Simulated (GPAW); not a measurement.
# AgB2: convergence and level of theory in optics

Aim: to see which settings the spectrum of AgB2 depends on, and what each costs.

Program: GPAW 26.7.0. Level of theory: DFT, PBE, plane-wave PAW (GPAW data sets), scalar-relativistic, RPA, optical limit. Results are calculated unless marked as measured.

Most raw output is cut from this account.

## 1. Starting point

The structure is hexagonal, space group P6/mmm (No. 191). The conventional cell has a = 3.000 Å, b = 3.000 Å, c = 3.240 Å, α = 90.00°, β = 90.00°, γ = 120.00°. Ag has 12 B at 2.37 Å nearest. Nearest to B lie 3 B at 1.73 Å and 6 Ag at 2.37 Å. Farther neighbours are not listed.

## 2. Ground state

The self-consistent density comes first; it also tells whether there is a gap, which decides the occupations and the need for a Drude term.

This step: DFT, PBE, plane-wave PAW (GPAW data sets), scalar-relativistic, ground state (GPAW 26.7.0).

gs.py reads:

```python
from ase import Atoms
from ase.dft.bandgap import bandgap
from gpaw import GPAW, PW, FermiDirac

atoms = Atoms(['Ag', 'B', 'B'],
              cell=[[3.00000000, 0.00000000, 0.00000000],
                    [-1.50000000, 2.59807621, 0.00000000],
                    [0.00000000, 0.00000000, 3.24000000]],
              scaled_positions=[[0.00000000, 0.00000000, 0.00000000],
                                [0.66666667, 0.33333333, 0.50000000],
                                [0.33333333, 0.66666667, 0.50000000]],
              pbc=[True, True, True])
atoms.calc = GPAW(mode=PW(500), xc='PBE', kpts={'size': (9, 9, 7), 'gamma': True},
                  occupations=FermiDirac(0.05), maxiter=150, txt='gs.txt')
print('energy (eV)', atoms.get_potential_energy())
print('Fermi level (eV)', atoms.calc.get_fermi_level())
print('valence electrons', atoms.calc.get_number_of_electrons())
print('gap (eV)', bandgap(atoms.calc, output=None)[0])
print('direct gap (eV)', bandgap(atoms.calc, direct=True, output=None)[0])
atoms.calc.write('gs.gpw')
```

The run is started by

```bash
OMP_NUM_THREADS=1 python gs.py
```

Run time: 8.9 s. Hardware: 1 thread of Arm Neoverse V2, shared host; peak memory 0.14 GiB.

Numbers from this step:

- energy: -13.34 eV
- Fermi energy: 12.05 eV
- electrons: 23

There are states at the Fermi level within the smearing, so the occupations stay smeared and the carriers get a Drude term.

## 3. Bands for the response

At the fixed density, many empty bands are solved on the mesh of the response, since the spectrum sums over them.

This step: DFT, PBE, plane-wave PAW (GPAW data sets), scalar-relativistic, bands at fixed density (GPAW 26.7.0).

nscf.py reads:

```python
from ase.dft.bandgap import bandgap
from gpaw import GPAW, FermiDirac

calc = GPAW('gs.gpw').fixed_density(kpts={'size': (18, 18, 18), 'gamma': True}, nbands=31, convergence={'bands': 25},
                                    occupations=FermiDirac(0.05), txt='nscf.txt')
print('gap (eV)', bandgap(calc, output=None)[0])
print('direct gap (eV)', bandgap(calc, direct=True, output=None)[0])
calc.write('full.gpw', mode='all')
```

The run is started by

```bash
OMP_NUM_THREADS=1 python nscf.py
```

Elapsed: 75 s, on 1 thread; peak memory 0.32 GiB.

## 4. Dielectric function, RPA

Local fields let the induced charge screen the field inside the cell, which as a rule lowers ε, most along directions where the density is uneven.

This step: DFT, PBE, plane-wave PAW (GPAW data sets), scalar-relativistic, RPA, optical limit (GPAW 26.7.0).

df.py reads:

```python
from gpaw.response.df import DielectricFunction

df = DielectricFunction('full.gpw', frequencies={'type': 'nonlinear', 'domega0': 0.03, 'omega2': 8},
                        ecut=50,
                        eta=0.2,
                        nbands=25,
                        rate=0.03,
                        txt='df.txt')
for direction in ['x', 'z']:
    df.get_dielectric_function(xc='RPA', direction=direction, filename=f'df_{direction}.csv')
```

The run is started by

```bash
OMP_NUM_THREADS=1 python df.py
```

It took 18 s on 1 thread; peak memory 0.25 GiB.

The Im ε has structure finer than the step of the table below, so its rows give means over 1 eV, whole bins alone (the curve runs from 0.305 to 25.0 eV). Peaks (eV: height): E ∥ x 1.4: 11.6, 7.2: 10.4; E ∥ z 3.6: 5.05, 7.2: 8.07.

Sum at mesh points, not converged in k. Im ε against photon energy; means over each step:

| photon energy (eV) | E ∥ x | E ∥ z |
| --- | --- | --- |
| 1 | 13.2 | 11.8 |
| 2 | 6.41 | 4.19 |
| 3 | 2.65 | 4.60 |
| 4 | 2.70 | 4.45 |
| 5 | 3.00 | 4.29 |
| 6 | 5.36 | 6.19 |
| 7 | 9.39 | 7.24 |
| 8 | 9.03 | 6.73 |
| 9 | 6.91 | 5.48 |
| 10 | 5.69 | 4.11 |
| 11 | 4.61 | 3.38 |
| 12 | 3.79 | 3.29 |
| 13 | 3.91 | 3.01 |
| 14 | 2.92 | 2.66 |
| 15 | 1.98 | 2.07 |
| 16 | 1.71 | 1.81 |
| 17 | 1.44 | 1.28 |
| 18 | 1.09 | 0.922 |
| 19 | 0.849 | 0.780 |
| 20 | 0.678 | 0.791 |
| 21 | 0.521 | 0.650 |
| 22 | 0.494 | 0.647 |
| 23 | 0.428 | 0.637 |
| 24 | 0.398 | 0.572 |

## 5. Carrier damping, 0.4 eV

The Drude term's damping is changed.

df.py, as its differences from that of step 4:

```diff
@@ -6,5 +6,5 @@
                         nbands=25,
-                        rate=0.03,
+                        rate=0.4,
                         txt='df.txt')
-for direction in ['x', 'z']:
+for direction in ['x']:
     df.get_dielectric_function(xc='RPA', direction=direction, filename=f'df_{direction}.csv')
```

The run is started by

```bash
OMP_NUM_THREADS=1 python df.py
```

It took 18 s on 1 thread; peak memory 0.25 GiB.

The runs together. Table of Im ε by photon energy; read off at these points:

| photon energy (eV) | base run | carrier damping, 0.4 eV |
| --- | --- | --- |
| 0.50 | 34.2 | - |
| 1.00 | 9.53 | - |
| 1.38 | 11.6 | 25.5 |
| 1.50 | 10.7 | 21.9 |
| 2.00 | 6.22 | 11.2 |
| 2.50 | 3.35 | 6.00 |
| 3.00 | 2.49 | 4.04 |
| 3.50 | 2.71 | 3.70 |
| 4.00 | 2.72 | 3.39 |
| 4.50 | 2.58 | 3.06 |
| 5.00 | 3.05 | 3.39 |
| 5.50 | 3.68 | 3.94 |
| 6.00 | 5.28 | 5.48 |
| 6.50 | 7.33 | 7.49 |
| 7.00 | 9.76 | 9.89 |
| 7.21 | 10.4 | 10.5 |
| 7.50 | 10.1 | 10.2 |
| 8.00 | 9.00 | 9.08 |
| 8.50 | 8.09 | 8.16 |
| 9.00 | 6.72 | 6.78 |
| 9.50 | 6.25 | 6.30 |
| 10.00 | 5.67 | 5.72 |
| 10.50 | 5.12 | 5.16 |
| 11.00 | 4.64 | 4.67 |
| 11.50 | 4.06 | 4.09 |
| 12.00 | 3.82 | 3.85 |
| 12.50 | 3.61 | 3.64 |
| 13.00 | 4.16 | 4.18 |
| 13.50 | 3.51 | 3.52 |
| 14.00 | 2.90 | 2.92 |
| 14.50 | 2.40 | 2.41 |
| 15.00 | 1.92 | 1.93 |
| 15.50 | 1.81 | 1.82 |
| 16.00 | 1.69 | 1.70 |
| 16.50 | 1.62 | 1.63 |
| 17.00 | 1.45 | 1.46 |
| 17.50 | 1.22 | 1.23 |
| 18.00 | 1.11 | 1.12 |
| 18.50 | 0.943 | 0.950 |
| 19.00 | 0.839 | 0.845 |
| 19.50 | 0.802 | 0.808 |
| 20.00 | 0.680 | 0.686 |
| 20.50 | 0.555 | 0.560 |
| 21.00 | 0.506 | 0.511 |
| 21.50 | 0.517 | 0.521 |
| 22.00 | 0.498 | 0.502 |
| 22.50 | 0.462 | 0.466 |
| 23.00 | 0.427 | 0.431 |
| 23.50 | 0.403 | 0.406 |
| 24.00 | 0.394 | 0.397 |
| 24.50 | 0.389 | 0.392 |

The most distinct maxima of the Im ε (base run) lie at 1.38 and 7.21 eV, the highest at 1.38 eV. 

## 6. ALDA kernel

ALDA on top of RPA lets exchange and correlation respond too.

This step: DFT, PBE, plane-wave PAW (GPAW data sets), scalar-relativistic, linear-response TDDFT with the ALDA kernel, optical limit (GPAW 26.7.0).

df.py reads:

```python
from gpaw.response.df import DielectricFunction

df = DielectricFunction('full.gpw', frequencies={'type': 'nonlinear', 'domega0': 0.03, 'omega2': 8},
                        ecut=50,
                        eta=0.2,
                        nbands=25,
                        rate=0.03,
                        txt='df.txt')
for direction in ['x']:
    df.get_dielectric_function(xc='ALDA', direction=direction, filename=f'df_{direction}.csv')
```

The run is started by

```bash
OMP_NUM_THREADS=1 python df.py
```

Elapsed: 19 s, on 1 thread; peak memory 0.39 GiB.

The runs together. Table of Im ε by photon energy; read off at these points:

| photon energy (eV) | base run | ALDA kernel |
| --- | --- | --- |
| 0.50 | 34.2 | 34.3 |
| 1.00 | 9.53 | 9.55 |
| 1.38 | 11.6 | 11.6 |
| 1.50 | 10.7 | 10.7 |
| 2.00 | 6.22 | 6.22 |
| 2.50 | 3.35 | 3.35 |
| 3.00 | 2.49 | 2.48 |
| 3.50 | 2.71 | 2.71 |
| 4.00 | 2.72 | 2.72 |
| 4.50 | 2.58 | 2.59 |
| 5.00 | 3.05 | 3.05 |
| 5.50 | 3.68 | 3.68 |
| 6.00 | 5.28 | 5.28 |
| 6.50 | 7.33 | 7.36 |
| 7.00 | 9.76 | 9.83 |
| 7.21 | 10.4 | 10.5 |
| 7.50 | 10.1 | 10.2 |
| 8.00 | 9.00 | 9.03 |
| 8.50 | 8.09 | 8.08 |
| 9.00 | 6.72 | 6.72 |
| 9.50 | 6.25 | 6.24 |
| 10.00 | 5.67 | 5.67 |
| 10.50 | 5.12 | 5.12 |
| 11.00 | 4.64 | 4.64 |
| 11.50 | 4.06 | 4.07 |
| 12.00 | 3.82 | 3.83 |
| 12.50 | 3.61 | 3.62 |
| 13.00 | 4.16 | 4.16 |
| 13.50 | 3.51 | 3.50 |
| 14.00 | 2.90 | 2.89 |
| 14.50 | 2.40 | 2.39 |
| 15.00 | 1.92 | 1.92 |
| 15.50 | 1.81 | 1.81 |
| 16.00 | 1.69 | 1.69 |
| 16.50 | 1.62 | 1.62 |
| 17.00 | 1.45 | 1.44 |
| 17.50 | 1.22 | 1.21 |
| 18.00 | 1.11 | 1.11 |
| 18.50 | 0.943 | 0.938 |
| 19.00 | 0.839 | 0.836 |
| 19.50 | 0.802 | 0.801 |
| 20.00 | 0.680 | 0.679 |
| 20.50 | 0.555 | 0.556 |
| 21.00 | 0.506 | 0.509 |
| 21.50 | 0.517 | 0.522 |
| 22.00 | 0.498 | 0.502 |
| 22.50 | 0.462 | 0.465 |
| 23.00 | 0.427 | 0.428 |
| 23.50 | 0.403 | 0.404 |
| 24.00 | 0.394 | 0.399 |
| 24.50 | 0.389 | 0.396 |

The most distinct maxima of the Im ε (base run) lie at 1.38 and 7.21 eV, the highest at 1.38 eV. 

## 7. Tetrahedron sum

Another way to do the sum over the zone.

This step: DFT, PBE, plane-wave PAW (GPAW data sets), scalar-relativistic, RPA, optical limit (GPAW 26.7.0).

df.py, as its differences from that of step 6:

```diff
@@ -6,2 +6,3 @@
                         nbands=25,
+                        integrationmode='tetrahedron integration',
                         rate=0.03,
@@ -9,2 +10,2 @@
 for direction in ['x']:
-    df.get_dielectric_function(xc='ALDA', direction=direction, filename=f'df_{direction}.csv')
+    df.get_dielectric_function(xc='RPA', direction=direction, filename=f'df_{direction}.csv')
```

The run is started by

```bash
OMP_NUM_THREADS=1 python df.py
```

It took 22 s on 1 thread; peak memory 0.25 GiB.

The tetrahedron sum gives smoother curves; where it departs from the point sum, at least one of the two isn't converged on this mesh.

The runs together. Table of Im ε by photon energy; read off at these points:

| photon energy (eV) | base run | tetrahedron sum |
| --- | --- | --- |
| 0.50 | 34.2 | 33.0 |
| 1.00 | 9.53 | 9.18 |
| 1.38 | 11.6 | 8.20 |
| 1.50 | 10.7 | 7.84 |
| 2.00 | 6.22 | 5.47 |
| 2.50 | 3.35 | 3.49 |
| 3.00 | 2.49 | 2.78 |
| 3.50 | 2.71 | 2.95 |
| 4.00 | 2.72 | 3.04 |
| 4.50 | 2.58 | 3.02 |
| 5.00 | 3.05 | 2.86 |
| 5.50 | 3.68 | 3.34 |
| 6.00 | 5.28 | 4.55 |
| 6.50 | 7.33 | 6.81 |
| 7.00 | 9.76 | 9.01 |
| 7.21 | 10.4 | 9.87 |
| 7.32 | 10.3 | 10.0 |
| 7.50 | 10.1 | 9.81 |
| 8.00 | 9.00 | 8.49 |
| 8.50 | 8.09 | 7.54 |
| 9.00 | 6.72 | 6.74 |
| 9.50 | 6.25 | 6.17 |
| 10.00 | 5.67 | 5.51 |
| 10.50 | 5.12 | 5.23 |
| 11.00 | 4.64 | 4.87 |
| 11.50 | 4.06 | 4.40 |
| 12.00 | 3.82 | 3.90 |
| 12.50 | 3.61 | 3.73 |
| 13.00 | 4.16 | 4.00 |
| 13.50 | 3.51 | 3.74 |
| 14.00 | 2.90 | 3.01 |
| 14.50 | 2.40 | 2.47 |
| 15.00 | 1.92 | 1.97 |
| 15.50 | 1.81 | 1.77 |
| 16.00 | 1.69 | 1.72 |
| 16.50 | 1.62 | 1.65 |
| 17.00 | 1.45 | 1.47 |
| 17.50 | 1.22 | 1.28 |
| 18.00 | 1.11 | 1.07 |
| 18.50 | 0.943 | 0.976 |
| 19.00 | 0.839 | 0.857 |
| 19.50 | 0.802 | 0.775 |
| 20.00 | 0.680 | 0.650 |
| 20.50 | 0.555 | 0.557 |
| 21.00 | 0.506 | 0.506 |
| 21.50 | 0.517 | 0.503 |
| 22.00 | 0.498 | 0.508 |
| 22.50 | 0.462 | 0.461 |
| 23.00 | 0.427 | 0.450 |
| 23.50 | 0.403 | 0.421 |
| 24.00 | 0.394 | 0.403 |
| 24.50 | 0.389 | 0.391 |

## 8. Coarser mesh, 12×12×12

A change of the response mesh tests the sum over the zone.

This step: DFT, PBE, plane-wave PAW (GPAW data sets), scalar-relativistic, bands at fixed density (GPAW 26.7.0).

nscf.py, as its differences from that of step 3:

```diff
@@ -3,3 +3,3 @@
 
-calc = GPAW('gs.gpw').fixed_density(kpts={'size': (18, 18, 18), 'gamma': True}, nbands=31, convergence={'bands': 25},
+calc = GPAW('gs.gpw').fixed_density(kpts={'size': (12, 12, 12), 'gamma': True}, nbands=31, convergence={'bands': 25},
                                     occupations=FermiDirac(0.05), txt='nscf.txt')
```

The run is started by

```bash
OMP_NUM_THREADS=1 python nscf.py
```

It took 29 s on 1 thread; peak memory 0.2 GiB.

## 9. Dielectric function on the coarser mesh, 12×12×12

This step: DFT, PBE, plane-wave PAW (GPAW data sets), scalar-relativistic, RPA, optical limit (GPAW 26.7.0).

df.py, as its differences from that of step 7:

```diff
@@ -6,3 +6,2 @@
                         nbands=25,
-                        integrationmode='tetrahedron integration',
                         rate=0.03,
```

The run is started by

```bash
OMP_NUM_THREADS=1 python df.py
```

Run time: 7.6 s. Hardware: 1 thread; peak memory 0.23 GiB.

The sum runs over mesh points 0.20 Å⁻¹ apart with no interpolation, so peaks are partly noise of the mesh, and the Drude plasma energy, a sum over the Fermi surface, isn't converged.

The Im ε has structure finer than the step of the table below, so its rows give means over 1 eV, whole bins alone (the curve runs from 0.305 to 25.0 eV). Peaks (eV: height): base run 1.4: 11.6, 7.2: 10.4; dielectric function on the coarser mesh, 12×12×12 1.8: 8.41, 3.5: 3.54, 7.3: 11.3, 8.3: 9.60.

The runs together. The Im ε by photon energy; means over each step:

| photon energy (eV) | base run | dielectric function on the coarser mesh, 12×12×12 |
| --- | --- | --- |
| 1 | 13.2 | 9.58 |
| 2 | 6.41 | 5.77 |
| 3 | 2.65 | 3.01 |
| 4 | 2.70 | 2.48 |
| 5 | 3.00 | 3.14 |
| 6 | 5.36 | 5.36 |
| 7 | 9.39 | 9.70 |
| 8 | 9.03 | 8.97 |
| 9 | 6.91 | 6.87 |
| 10 | 5.69 | 5.59 |
| 11 | 4.61 | 4.68 |
| 12 | 3.79 | 3.70 |
| 13 | 3.91 | 3.95 |
| 14 | 2.92 | 2.92 |
| 15 | 1.98 | 1.97 |
| 16 | 1.71 | 1.72 |
| 17 | 1.44 | 1.42 |
| 18 | 1.09 | 1.07 |
| 19 | 0.849 | 0.895 |
| 20 | 0.678 | 0.643 |
| 21 | 0.521 | 0.535 |
| 22 | 0.494 | 0.501 |
| 23 | 0.428 | 0.417 |
| 24 | 0.398 | 0.386 |

## 10. Results

**Reading.** The carriers' damping of 0.03 eV is typed, not computed; it shapes the response at the lowest energies. In this version of GPAW the matrix elements of the optical limit are incomplete, which can lower ε − 1 by up to a tenth where first-row anions or d states rule, and shift it by more in d metals. GPAW's carrier term has the form −ωp²/(ω + i·rate)², which damps like twice the rate and fails at low energy, so the curves leave the lowest energies out. In the base run the sum runs over mesh points 0.13 Å⁻¹ apart with no interpolation, so peaks are partly noise of the mesh, and the Drude plasma energy, a sum over the Fermi surface, isn't converged.

[Machine, clock and banner lines and Python warnings are left out of the logs.]

[Logs are printed without paths, hosts, clocks, repeated set-up lines and the standing remarks that a program may print on its own settings, such as how far it seeks lower states.]

[Hosts, paths, dates, database ids (printed as entryN), source tags and the programs' standing remarks are cut or masked in the printed files.]
